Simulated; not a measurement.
# Cost against accuracy in the optics of MgTe

How far do the settings move the optical read-outs of MgTe?

Calculated with an electronic-structure code; DFT, LDA, plane-wave PAW, default files, scalar-relativistic, independent-particle optical response without local fields.

Report form: the programs' logs are mostly left out.

## (1) The starting structure

Symmetry: P6_3mc, No. 186, hexagonal system. The conventional cell has a = 4.520 Å, b = 4.520 Å, c = 7.330 Å, α = 90.00°, β = 90.00°, γ = 120.00°. Nearest to Te lie 4 Mg at 2.74 to 2.82 Å. Nearest to Mg lie 4 Te at 2.74 to 2.82 Å. Farther neighbours and most contacts between anions are not listed.

## (2) Spectrum

With the density converged, the vertical transitions are summed over the zone.

The input, input.yaml:

```yaml
crystal:
  lattice:
    - [4.52, 0.0, 0.0]
    - [-2.26, 3.9144348251, 0.0]
    - [0.0, 0.0, 7.33]
  atoms:
    - { symbol: Te, position: [0.6666666667, 0.3333333333, 0.885] }
    - { symbol: Te, position: [0.3333333333, 0.6666666667, 0.385] }
    - { symbol: Mg, position: [0.6666666667, 0.3333333333, 0.5] }
    - { symbol: Mg, position: [0.3333333333, 0.6666666667, 0.0] }
kpoints:
  mp_grid: { grid: [6, 6, 4] }
scf:
  occupations: { method: fixed }
hamiltonian:
  xc: lda
  pseudopotentials: { kind: paw }
output:
  optics:
    e_range: [0, 14]
    de: 0.05
    sigma: 0.1
    nscf_kmesh: { grid: [6, 6, 3] }
    bands: { spectra_wanted_up_to: 14 }
```

On the command line:

```console
$ dft run input.yaml --threads 4 --pin off --max-ram 8192MiB --backend cpu --events-out ev --progress --plain --runs-dir out
```

Run time: 72 s. Hardware: 4 threads of Intel Xeon at 2.50GHz (Skylake/Cascade Lake), shared host; peak memory 1 GiB; 4.4 min of CPU time.

Numbers from this step:

| Item | Value |
| --- | --- |
| electronic dielectric constant ε∞, mean over x, y and z (by symmetry where fewer were run) | 6.346 |
| absorption onset, first axis (α over 10⁴ cm⁻¹, or the direct gap if that lies higher) | 2.500 eV |
| main peak of Im epsilon, first axis | 4.442 eV |
| photocurrent from vertical transitions in a film 500 nm thick on a perfect mirror (two passes), AM1.5G, no front reflection, all carriers collected | 6.411 mA/cm² |
| least direct gap on the mesh | 2.317 eV |
| bands summed | 64 |
| spectra valid up to | 21.18 eV |
| program's estimate of the k-sum error in Im epsilon | 0.11 % |
| electrons in the f-sum | 22.07 |

Im ε against photon energy; read off at these points:

```csv
photon energy (eV),E ∥ x or y,E ∥ z
2.000,0,0
2.250,3.9e-4,0.0465
2.500,0.235,0.630
2.750,0.692,0.961
3.000,0.942,1.19
3.250,1.17,1.45
3.500,2.40,1.95
3.750,6.36,9.91
4.000,8.65,12.9
4.250,14.8,17.9
4.300,16.9,18.5
4.450,21.6,15.8
4.500,20.7,13.8
4.750,12.8,8.14
5.000,9.11,12.4
5.100,10.1,13.2
5.250,11.1,12.4
5.500,9.48,9.25
5.750,9.26,8.43
6.000,8.41,7.85
6.250,7.30,7.04
6.500,7.45,6.56
6.750,6.03,5.84
7.000,4.57,4.16
7.250,3.85,3.92
7.500,3.25,3.31
7.750,3.17,2.98
8.000,2.49,2.71
8.250,2.14,2.06
8.500,1.79,1.61
8.750,1.52,1.38
9.000,1.36,1.30
9.250,1.19,1.15
9.500,1.02,1.09
9.750,0.966,0.911
10.000,0.791,0.920
10.250,0.695,0.713
10.500,0.638,0.751
10.750,0.538,0.621
11.000,0.480,0.554
11.250,0.451,0.578
11.500,0.420,0.496
11.750,0.373,0.436
12.000,0.393,0.455
12.250,0.454,0.450
12.500,0.453,0.382
12.750,0.489,0.361
13.000,0.470,0.381
13.250,0.433,0.338
13.500,0.382,0.350
13.750,0.344,0.334
14.000,0.301,0.304
```

The Im ε (E ∥ x or y) has its highest peak at 4.45 eV. 

## (3) Scissors of 0.4 eV

A scissors shift moves all empty bands up rigidly, as a cheap stand-in for the quasiparticle correction.

Edit input.yaml of step 2 so:

```diff
@@ -22,2 +22,3 @@
     sigma: 0.1
+    scissors: 0.4
     nscf_kmesh: { grid: [6, 6, 3] }
```

Elapsed: 68 s, on 4 threads; peak memory 0.98 GiB; 4.2 min of CPU time.

Numbers from this step:

```
electronic dielectric constant ε∞, mean over x, y and z (by symmetry where fewer were run)                                                          : 5.954
absorption onset, first axis (α over 10⁴ cm⁻¹, or the direct gap if that lies higher)                                                               : 2.885 eV
main peak of Im epsilon, first axis                                                                                                                 : 4.842 eV
photocurrent from vertical transitions in a film 500 nm thick on a perfect mirror (two passes), AM1.5G, no front reflection, all carriers collected : 2.658 mA/cm²
least direct gap on the mesh                                                                                                                        : 2.717 eV
bands summed                                                                                                                                        : 63
spectra valid up to                                                                                                                                 : 21.19 eV
electrons in the f-sum                                                                                                                              : 21.79
```

The runs together, line E ∥ x or y. The Im ε, E ∥ x or y by photon energy; read off at these points:

```
photon energy (eV)  base run  scissors of 0.4 eV
              2.00         0                   0
              2.50     0.235                   0
              3.00     0.942               0.475
              3.50      2.40                1.03
              4.00      8.65                3.51
              4.50      20.7                10.7
              4.85      10.3                21.6
              5.00      9.11                17.1
              5.25      11.1                10.3
              5.50      9.48                10.1
              6.00      8.41                9.86
              6.50      7.45                7.85
              7.00      4.57                7.00
              7.50      3.25                4.20
              8.00      2.49                3.22
              8.50      1.79                2.29
              9.00      1.36                1.64
              9.50      1.02                1.28
             10.00     0.791                1.01
             10.50     0.638               0.753
             11.00     0.480               0.605
             11.50     0.420               0.465
             12.00     0.393               0.399
             12.50     0.453               0.443
             13.00     0.470               0.460
             13.50     0.382               0.451
             14.00     0.301               0.362
```

ε∞ goes from 6.35 to 5.95, the least direct gap goes from 2.32 to 2.72 eV, the onset goes from 2.50 to 2.88 eV and the main peak goes from 4.44 to 4.84 eV, at about the same cost.

## (4) Scissors of 0.8 eV

The gap is opened by hand; the transitions move up and the static response falls.

Edit input.yaml of step 3 so:

```diff
@@ -22,3 +22,3 @@
     sigma: 0.1
-    scissors: 0.4
+    scissors: 0.8
     nscf_kmesh: { grid: [6, 6, 3] }
```

It took 76 s on 4 threads; peak memory 0.96 GiB; 4.6 min of CPU time.

Numbers from this step:

- electronic dielectric constant ε∞, mean over x, y and z (by symmetry where fewer were run): 5.619
- absorption onset, first axis (α over 10⁴ cm⁻¹, or the direct gap if that lies higher): 3.274 eV
- main peak of Im epsilon, first axis: 5.242 eV
- photocurrent from vertical transitions in a film 500 nm thick on a perfect mirror (two passes), AM1.5G, no front reflection, all carriers collected: 0.9259 mA/cm²
- least direct gap on the mesh: 3.117 eV
- bands summed: 62
- program's estimate of the k-sum error in Im epsilon: 0.12 %
- electrons in the f-sum: 21.52

The runs together, line E ∥ x or y. Table of Im ε, E ∥ x or y by photon energy; read off at these points:

| photon energy (eV) | base run | scissors of 0.8 eV |
| --- | --- | --- |
| 2.00 | 0 | 0 |
| 2.50 | 0.235 | 0 |
| 3.00 | 0.942 | 5.4e-5 |
| 3.50 | 2.40 | 0.631 |
| 4.00 | 8.65 | 1.12 |
| 4.50 | 20.7 | 5.48 |
| 5.00 | 9.11 | 13.3 |
| 5.25 | 11.1 | 21.6 |
| 5.50 | 9.48 | 14.1 |
| 6.00 | 8.41 | 10.9 |
| 6.50 | 7.45 | 9.54 |
| 7.00 | 4.57 | 7.43 |
| 7.50 | 3.25 | 6.33 |
| 8.00 | 2.49 | 3.96 |
| 8.50 | 1.79 | 3.20 |
| 9.00 | 1.36 | 2.19 |
| 9.50 | 1.02 | 1.55 |
| 10.00 | 0.791 | 1.22 |
| 10.50 | 0.638 | 0.998 |
| 11.00 | 0.480 | 0.713 |
| 11.50 | 0.420 | 0.560 |
| 12.00 | 0.393 | 0.455 |
| 12.50 | 0.453 | 0.379 |
| 13.00 | 0.470 | 0.462 |
| 13.50 | 0.382 | 0.480 |
| 14.00 | 0.301 | 0.439 |

ε∞ goes from 6.35 to 5.62, the least direct gap goes from 2.32 to 3.12 eV, the onset goes from 2.50 to 3.27 eV and the main peak goes from 4.44 to 5.24 eV, at about the same cost.

## (5) Scissors of 1.2 eV

Edit input.yaml of step 4 so:

```diff
@@ -22,3 +22,3 @@
     sigma: 0.1
-    scissors: 0.8
+    scissors: 1.2
     nscf_kmesh: { grid: [6, 6, 3] }
```

It took 67 s on 4 threads; peak memory 0.99 GiB; 4.1 min of CPU time.

Numbers from this step:

```
electronic dielectric constant ε∞, mean over x, y and z (by symmetry where fewer were run)                                                          : 5.329
absorption onset, first axis (α over 10⁴ cm⁻¹, or the direct gap if that lies higher)                                                               : 3.665 eV
main peak of Im epsilon, first axis                                                                                                                 : 5.642 eV
photocurrent from vertical transitions in a film 500 nm thick on a perfect mirror (two passes), AM1.5G, no front reflection, all carriers collected : 0.2410 mA/cm²
least direct gap on the mesh                                                                                                                        : 3.517 eV
bands summed                                                                                                                                        : 60
spectra valid up to                                                                                                                                 : 20.65 eV
electrons in the f-sum                                                                                                                              : 21.01
```

The runs together, line E ∥ x or y. Table of Im ε, E ∥ x or y by photon energy; read off at these points:

```
photon energy (eV)  base run  scissors of 1.2 eV
             2.250    3.9e-4                   0
             2.500     0.235                   0
             2.750     0.692                   0
             3.000     0.942                   0
             3.250      1.17                   0
             3.500      2.40             0.00246
             3.750      6.36               0.363
             4.000      8.65               0.748
             4.250      14.8               0.985
             4.450      21.6                1.17
             4.500      20.7                1.25
             4.750      12.8                2.87
             5.000      9.11                6.93
             5.250      11.1                9.59
             5.500      9.48                16.9
             5.650      9.80                21.6
             5.750      9.26                19.0
             6.000      8.41                11.5
             6.250      7.30                9.50
             6.500      7.45                10.9
             6.750      6.03                9.68
             7.000      4.57                9.11
             7.250      3.85                8.13
             7.500      3.25                7.24
             7.750      3.17                7.31
             8.000      2.49                5.73
             8.250      2.14                4.36
             8.500      1.79                3.71
             8.750      1.52                3.23
             9.000      1.36                3.11
             9.250      1.19                2.37
             9.500      1.02                2.09
             9.750     0.966                1.71
            10.000     0.791                1.49
            10.250     0.695                1.32
            10.500     0.638                1.15
            10.750     0.538                1.01
            11.000     0.480               0.920
            11.250     0.451               0.771
            11.500     0.420               0.682
            11.750     0.373               0.623
            12.000     0.393               0.520
            12.250     0.454               0.472
            12.500     0.453               0.448
            12.750     0.489               0.410
            13.000     0.470               0.369
            13.250     0.433               0.418
            13.500     0.382               0.443
            13.750     0.344               0.457
            14.000     0.301               0.491
```

ε∞ goes from 6.35 to 5.33, the least direct gap goes from 2.32 to 3.52 eV, the onset goes from 2.50 to 3.67 eV and the main peak goes from 4.44 to 5.64 eV, at about the same cost.

## (6) Scissors of 1.6 eV

Edit input.yaml of step 5 so:

```diff
@@ -22,3 +22,3 @@
     sigma: 0.1
-    scissors: 1.2
+    scissors: 1.6
     nscf_kmesh: { grid: [6, 6, 3] }
```

The job ended after 68 s (4 threads; peak memory 0.97 GiB; 4.2 min of CPU time).

Read-outs, printed or worked out from the files:

* electronic dielectric constant ε∞, mean over x, y and z (by symmetry where fewer were run): 5.075
* absorption onset, first axis (α over 10⁴ cm⁻¹, or the direct gap if that lies higher): 4.058 eV
* main peak of Im epsilon, first axis: 6.042 eV
* least direct gap on the mesh: 3.917 eV
* bands summed: 59
* spectra valid up to: 20.61 eV
* electrons in the f-sum: 20.75

The runs together, line E ∥ x or y. Table of Im ε, E ∥ x or y by photon energy; read off at these points:

```
photon energy (eV)  base run  scissors of 1.6 eV
              2.00         0                   0
              2.50     0.235                   0
              3.00     0.942                   0
              3.50      2.40                   0
              4.00      8.65              0.0449
              4.50      20.7               0.849
              5.00      9.11                1.64
              5.25      11.1                4.42
              5.50      9.48                7.59
              6.00      8.41                21.1
              6.50      7.45                9.54
              7.00      4.57                9.95
              7.50      3.25                8.89
              8.00      2.49                7.31
              8.50      1.79                5.13
              9.00      1.36                3.42
              9.50      1.02                2.83
             10.00     0.791                1.96
             10.50     0.638                1.43
             11.00     0.480                1.07
             11.50     0.420               0.839
             12.00     0.393               0.663
             12.50     0.453               0.496
             13.00     0.470               0.438
             13.50     0.382               0.368
             14.00     0.301               0.439
```

ε∞ goes from 6.35 to 5.07, the least direct gap goes from 2.32 to 3.92 eV, the onset goes from 2.50 to 4.06 eV and the main peak goes from 4.44 to 6.04 eV, at about the same cost.

## (7) Scissors of 2 eV

Edit input.yaml of step 6 so:

```diff
@@ -22,3 +22,3 @@
     sigma: 0.1
-    scissors: 1.6
+    scissors: 2.0
     nscf_kmesh: { grid: [6, 6, 3] }
```

It took 62 s on 4 threads; peak memory 0.92 GiB; 4 min of CPU time.

Numbers from this step:

```
electronic dielectric constant ε∞, mean over x, y and z (by symmetry where fewer were run) : 4.851
absorption onset, first axis (α over 10⁴ cm⁻¹, or the direct gap if that lies higher)      : 4.453 eV
main peak of Im epsilon, first axis                                                        : 6.442 eV
least direct gap on the mesh                                                               : 4.317 eV
bands summed                                                                               : 58
spectra valid up to                                                                        : 20.49 eV
electrons in the f-sum                                                                     : 20.50
```

The runs together, line E ∥ x or y. The Im ε, E ∥ x or y by photon energy; read off at these points:

```csv
photon energy (eV),base run,scissors of 2 eV
2.00,0,0
2.50,0.235,0
3.00,0.942,0
3.50,2.40,0
4.00,8.65,0
4.50,20.7,0.234
5.00,9.11,0.941
5.25,11.1,1.17
5.50,9.48,2.40
6.00,8.41,8.65
6.50,7.45,20.7
7.00,4.57,9.11
7.50,3.25,9.49
8.00,2.49,8.41
8.50,1.79,7.45
9.00,1.36,4.57
9.50,1.02,3.25
10.00,0.791,2.49
10.50,0.638,1.79
11.00,0.480,1.36
11.50,0.420,1.02
12.00,0.393,0.791
12.50,0.453,0.638
13.00,0.470,0.480
13.50,0.382,0.420
14.00,0.301,0.393
```

ε∞ goes from 6.35 to 4.85, the least direct gap goes from 2.32 to 4.32 eV, the onset goes from 2.50 to 4.45 eV and the main peak goes from 4.44 to 6.44 eV, at about the same cost.

## (8) The ladder

Times are for 4 threads of Intel Xeon at 2.50GHz (Skylake/Cascade Lake), shared host. The runs compared:

| no. | run | least direct gap on the mesh (eV) | absorption onset, first axis (α over 10⁴ cm⁻¹, or the direct gap if that lies higher) (eV) | electronic dielectric constant ε∞, mean over x, y and z (by symmetry where fewer were run) | main peak of Im epsilon, first axis (eV) | time | memory (GiB) |
| --- | --- | --- | --- | --- | --- | --- | --- |
| 1 | spectrum | 2.317 | 2.500 | 6.346 | 4.442 | 72 s | 1.0 |
| 2 | scissors of 0.4 eV | 2.717 | 2.885 | 5.954 | 4.842 | 68 s | 0.98 |
| 3 | scissors of 0.8 eV | 3.117 | 3.274 | 5.619 | 5.242 | 76 s | 0.96 |
| 4 | scissors of 1.2 eV | 3.517 | 3.665 | 5.329 | 5.642 | 67 s | 0.99 |
| 5 | scissors of 1.6 eV | 3.917 | 4.058 | 5.075 | 6.042 | 68 s | 0.97 |
| 6 | scissors of 2 eV | 4.317 | 4.453 | 4.851 | 6.442 | 62 s | 0.92 |

## (9) Results

- electronic dielectric constant ε∞, mean over x, y and z (by symmetry where fewer were run) (independent particles): 6.35
- absorption onset, first axis (α over 10⁴ cm⁻¹, or the direct gap if that lies higher): 2.50 eV
- main peak of Im epsilon, first axis: 4.44 eV
- photocurrent from vertical transitions in a film 500 nm thick on a perfect mirror (two passes), AM1.5G, no front reflection, all carriers collected: 6.41 mA/cm²

What this shows: ε∞ moves most in “scissors of 2 eV” (-24 %), “scissors of 1.6 eV” (-20 %) and “scissors of 1.2 eV” (-16 %). The absorption coefficient passes 10⁴ cm⁻¹ at 2.50 eV, inside the visible range. Across the runs of step 8 the least direct gap on the mesh runs from 2.32 eV (spectrum) to 4.32 eV (scissors of 2 eV). Excitons and phonon-assisted transitions are missing, and so are local fields; LDA gaps are as a rule too small, which pulls the onset down and ε∞ up. In the base run ε includes the program's bounded estimate of what the bands above those summed add. Spin-orbit coupling is left out although heavy atoms are present.

[Logs are printed without paths, hosts, clocks, repeated set-up lines and the standing remarks that a program may print on its own settings, such as how far it seeks lower states.]

[Hosts, paths, dates, database ids (printed as entryN), source tags and the programs' standing remarks are cut or masked in the printed files.]
